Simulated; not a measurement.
# H_i (bond centre, by Br) in LiBr (Fm-3m), charge +1, part 2 of 2

One charge state (+1) of a hydrogen interstitial in LiBr (Fm-3m), run in a cell of 54 host atoms with 1 H put in.

Plane-wave PAW DFT, PBE; relaxation and single points of a defect supercell at fixed charge in a uniform background.

So far. Step 2 (Geometry, PBE): Among the atoms that came to bonding distance: Br16–H55 1.71 Å (from 3.08).

## Step 3: Single point

Level of this step: plane-wave PAW DFT, PBE; single point of a charged defect supercell on the structure relaxed with PBE.

The relaxed structure is kept and the sampling changed to a 2×2×2 shifted mesh. This run also reports how far each state near the gap is spread.

The sampling is now a 2×2×2 shifted mesh.

File qp1.point/input.yaml:

```yaml
crystal:
  checkpoint: "../qp1.relax_smeared.run"
  host: checkpoint
total_charge: 1
basis:
  ecutwfc: 420
  xc_grid: 2
hamiltonian:
  xc: pbe
kpoints:
  mp_grid: { grid: [2, 2, 2], shift: [0.5, 0.5, 0.5] }
scf:
  occupations: { method: fermi_dirac, width: 0.01 }
  max_iter: 80
output:
  forces: true
  eigenvalues: true
  charged_corrections:
    epsilon: 3.56
    static_epsilon: 12.63
    defect_position: [0.416667, 0.583333, 0.583333]
  eigenstates: { localisation: true }
  populations: true
  band_densities: [{ bands: [v1, v1] }, { bands: [c1, c1] }]
  write_density: true
  write_potential: true
  volumetric_format: npy
checkpoint:
  read: "../qp1.relax_smeared.run"
  write: "../qp1.point.run"
  compress: false
  write_wavefunctions: false
  write_every: 100000
```

Launch:

```console
dft run input.yaml --threads 4 --pin off --max-ram 7536MiB --backend cpu --events-out ev --progress --plain --runs-dir out
```

Numbers of over 12 decimals in the logs are rounded to 6 here.

The log of the run:

```text
[...]
crystal.checkpoint: the structure is that of <dir>, a `relax` run, at its step 14: its result, under pbe at a charge of 1 e; 55 atoms read, 0 with a starting moment; crystal.structure_sha256 for this input is
[...]
Crystal: 55 atoms, lattice volume = 1128.480 Å³
Basis set: ecut = 420 eV, 22123 PW (Γ), exchange–correlation on 160×160×160 points (8 copies of the dense FFT grid, shifted against one another)
Bands: 190, of which v1, the nominal top of the filled ones, is band 135 counted from 1 (134 counted from 0)
Symmetry: 1 space group operations
[...]
k-points: 4 of 8 (time reversal used)
[...]
iter 1 solved again at ethr=1.44e-5 eV; its pass at ethr=3.10e-3 eV (dr2=3.90e-2 eV) is discarded
[...]
SCF iter   6: F=-80774.375920 eV  HF=-80774.375920 eV  |F-HF|=9.07e-9  |Δ(HF+E_count)|=   2.80e-7  Δρ=8.90e-7  dr2=1.67e-8  ethr=3.70e-11  ⟨swp⟩=9.0  Hψ=4266  notcnv=0
SCF 1 converged in 6 iterations: F = -80774.375920 eV  dr2 = 1.67e-8
[...]
SCF converged after 6 iterations
Free energy (F): -80774.375920 eV
[...]
Internal energy: -80774.375920 eV  (E = F + TS)
E sigma→0 (E₀):  -80774.375920 eV
Fermi energy:    4.317846 eV
[...]
--- Forces (eV/Å), atoms counted from 1 ---
  atom   1  Li     0.00040739    -0.00073374    -0.00007569
  atom   2  Br    -0.00470268    -0.00433494     0.01705398
  [... 9 atoms left out ...]
  atom  12  Br    -0.00774794    -0.00818887     0.00473935
  [... 3 atoms left out ...]
  atom  16  Br     0.10547913    -0.10207694     0.00032100
  [... 11 atoms left out ...]
  atom  28  Br    -0.10409274     0.10338927     0.00059451
  atom  29  Li     0.00192034    -0.00166544     0.00829163
  atom  30  Br     0.00389865    -0.00145298    -0.00015702
  [... 3 atoms left out ...]
  atom  34  Br    -0.00768833    -0.00882529    -0.00552699
  atom  35  Li    -0.00556205    -0.00488536     0.00027865
  [... 11 atoms left out ...]
  atom  47  Li     0.00185340    -0.01563804    -0.00014221
  [... 3 atoms left out ...]
  atom  51  Li     0.00186381    -0.00160183    -0.00824879
  [... 3 atoms left out ...]
  atom  55  H      0.00157747    -0.00401125    -0.00016218
  max |Σ_I F_I| component: 6.59e-6 eV/Å
--- Charged-cell corrections in eV (Makov–Payne, q = +1.000 e, ε = 3.560 of the electrons, 12.630 with the ions) ---
[...]
E_corr1          = +0.561065  (monopole, q²α_M/2εL)
  F Makov-Payne    = n/a  (the rows are of the electrons' constant alone; dft place-levels tells what screens the charge)
[...]
--- Band table (eV) ---
[...]
[... further k-points left out ...]
--- Löwdin populations: 55 sites ---
  site symbol       q [e]
     0     Li      2.3749
     1     Br      7.5507
  [... 9 atoms left out ...]
    11     Br      7.5534
  [... 3 atoms left out ...]
    15     Br      7.2679
  [... 11 atoms left out ...]
    27     Br      7.2627
    28     Li      2.3763
    29     Br      7.5480
  [... 3 atoms left out ...]
    33     Br      7.5534
    34     Li      2.3695
  [... 11 atoms left out ...]
    46     Li      2.3711
  [... 3 atoms left out ...]
    50     Li      2.3763
  [... 3 atoms left out ...]
    54      H      0.9046
  spilling = 0.006408 (of n_electrons = 270.000000)
--- Band densities, each state counted as filled ---
  window                                       electrons  max residual (eV)  cut levels
  bands: [v1, v1]                               2.000000             2.4e-9           0
  bands: [c1, c1]                               2.000000             4.0e-4           0
```

Elapsed: 74 s, on 4 threads of Arm Neoverse V1, shared host; peak memory 3.8 GiB; 4.6 min of CPU time.

The column dr2 measures how far the density is from self-consistency, as an energy; F and HF (Harris–Foulkes) agree once it is small.

Under PBE at a 2×2×2 shifted mesh the largest force component on this structure is 0.11 eV/Å, so it isn't at rest in these settings.

States next to the filling edge at the first k-point, on the run's own zero (eigenstates.tsv). The participation number counts the atoms that a state is spread over, of 55; bands count from 0.

```
spin  band  energy (eV)  occupation  participation  largest share on  share
both   129        1.854        2.00           21.7               Br8   0.10
both   130        1.885        2.00           23.5              Br12   0.05
both   131        1.885        2.00           26.7              Br40   0.09
both   132        1.895        2.00           25.6              Br34   0.06
both   133        1.980        2.00           29.5               Br8   0.05
both   134        2.005        2.00           29.0              Br36   0.05
both   135        6.624        0.00            8.7               H55   0.20
both   136        7.347        0.00           51.8               H55   0.03
both   137        7.802        0.00           51.3              Li31   0.03
both   138        8.052        0.00           48.7              Br32   0.03
both   139        8.095        0.00           52.5               Li3   0.03
```

Under PBE at the first k-point of a 2×2×2 shifted mesh, the highest filled state is spread over 29 of 55 atoms, and the lowest empty one, 4.62 eV above it, is spread over 9 of 55 atoms.

Valence electrons by atom (Löwdin), nearest atoms first, with the excess over far atoms of the same element, which can also hold differences between inequivalent host sites (the log counts sites from 0):

| atom | distance from the centre (Å) | electrons | excess |
| --- | --- | --- | --- |
| Br28 | 1.21 | 7.263 | -0.288 |
| H55 | 1.35 | 0.905 | - |
| Li35 | 1.71 | 2.370 | -0.003 |
| Br16 | 2.83 | 7.268 | -0.283 |
| Br34 | 3.10 | 7.553 | 0.003 |
| Br12 | 3.10 | 7.553 | 0.003 |
| Br30 | 3.15 | 7.548 | -0.003 |
| Li51 | 3.18 | 2.376 | 0.003 |

Smooth density of the highest filled band in the ac plane at fractional y = 0.583, through the centre.

Ten even steps from '0' (0.00 × 1e-2 Å⁻³) to '9' (1.36 × 1e-2 Å⁻³), each cell a mean:
```
000000000000000000000000000000000
011100000000000000000001110000000
023320000000122100000001331000000
025762000000123321000001454200000
013796310000013576310001368631000
001356521000001478520000136874100
000012221000000124421000012343200
000000000000000000100000000011100
000000000000000000000000000000000
011100000000000000000001110000000
013310000000010000000002332000000
024652000000011000000002465200000
013796310000001332000001368631000
001379731000001243100000136863100
000124532000000011100000012343100
000000111000000000000000000011000
000000000000000000000000000000000
011100000000000000000000100000000
013310000000111000000002321000000
014542000000122210000002564100000
013688420000014675200001489731000
001379852000002599520000247852100
000124542100000245421000012332100
000000111000000001110000000010000
```
Columns run along a (11.7 Å), rows up along c (11.7 Å).

Smooth density of the lowest empty band in the ac plane at fractional y = 0.583, through the centre.

Ten steps, logarithmic in the rise over the least value, from '0' (0.00 Å⁻³) to '9' (0.11 Å⁻³), each cell a mean:
```
000000000000000000000000000001111
000000000000000000000000000000000
000000000000000000000000000000000
000000000000000000000000000000000
000000000000000000000000000000000
000000000000000000000000000000000
000000001110000000000000000000000
000000012221000000000000000000000
000000013443100000000000000000000
000000013565323310000000000000000
000000013577547752000000000111000
000000012467548986200000110111110
000000001345448998410000010011111
000000000122126898510000000001111
000000000011103566410010000000111
000000000000000122100011000000000
000000000000000000000000000000000
000000000000000000000000000000000
000000000000000000000000000000000
000000000000000000000000111000000
000000000000000000000000000000000
000000000000000000000000000011110
000000000000000000000000000111111
000000000000000000000000000011111
```
Columns run along a (11.7 Å), rows up along c (11.7 Å).

Electrostatic potential energy in the ac plane at fractional y = 0.583, through the centre. With pseudopotentials it is smooth inside the atoms' cores, unlike the true potential.

Ten even steps from '0' (-14 eV) to '9' (8 eV), each cell a mean:
```
877899999998778999999987788999999
988899999999888999999998889999999
987778999999887789999999877899999
987314799999874247999998732479999
997400478888875104799999740047898
788753578876777645788888875347887
567888889876678888888777788878886
557899999988778899999876789999987
877899999998888999999988789999999
988899999998888899999998889999999
998788999987643589999998777899999
987425899998510026999998632589999
997400489998730002799999730058999
888742478888874102788888875457888
667887788877888777888877888888887
667899999876678999999877789999988
877899999987678999999988788999999
988899999998778899999998889999999
988778999999877789999998777899999
987325899999874358999998632589999
987400589999874004899999730058999
888753578888887534788888875457888
667888888876778888888777888888887
667899999986678999999876789999988
```
Columns run along a (11.7 Å; values clipped at the 3rd and 97th percentile), rows up along c (11.7 Å).

From the caveats of place-levels on the PBE run of this state at a 2×2×2 shifted mesh, each cut to its opening words:

- charge +1: it parts from the run at its places by a charge that spreads by about 3 Å along one vector (1.7 Å or more is wide), by its potential at epsilon 3.56, taken for [...]
- charge +1: its alignment with the host at atomic sites is doubtful: the cell is too small to show whether the defect's potential has decayed: take a larger one
- charge +1: the far atoms show a dipole or second moment of the defect's charge, for which the correction takes or leaves out 0.127 eV: further moments aren't read, and [...]

## Step 4: Outcome

```
charge                                                                 : +1
total moment                                                           : none, the run has no spin polarisation
energy gained in the first finished relaxation of this state as set up : 2.33 eV, from the start as set up
largest displacement from the places given at the start                : 1.34 Å
neighbours of H55                                                      : Br 1.70, Br 1.71, Li 2.37, Li 2.37, Br 3.40, Br 3.40, Br 3.40, Br 3.40 Å
highest filled state at the first k-point                              : spread over 29 of 55 atoms
lowest empty state at the first k-point                                : 4.62 eV above it, spread over 9 of 55 atoms
```

What this shows: At charge +1 the cell relaxes by 2.33 eV from its start (a figure that depends in part on that start) in its first finished relaxation; after the last one (PBE) atoms stand up to 1.34 Å from the places given at the start; at the first k-point the highest filled state is spread over 29 of 55 atoms and the lowest empty one lies 4.62 eV above it. place-levels (PBE) holds charge +1 at 0 μB. The energy fell by 2.327 eV from the randomly displaced start; against the sites as typed, H55 ends farthest off, by 1.34 Å, once the mean shift is taken out. H55 ends 1.35 Å from where it was put, so the defect's name tells the start alone. Against a neutral run at the same places, place-levels reads the difference in charge as wide (3.01 Å where it is widest against the cell, wide from 1.65 Å); the carrier so read can be that of either run. Limits: PBE makes the gap too small and tends to spread out bound carriers; force components of up to 0.11 eV/Å remain in a run at the final settings.

[Logs are printed without paths, hosts, clocks, repeated set-up lines and the standing remarks that a program may print on its own settings, such as how far it seeks lower states.]

[Hosts, paths, dates, database ids (printed as entryN), source tags and the programs' standing remarks are cut or masked in the printed files.]

[A defect's name tells the site on which it was built; relaxed atoms can leave that site.]

[For some hosts the program warned that the k-mesh of the response run may be too coarse for force constants and the static dielectric constant; such warnings are not shown here.]
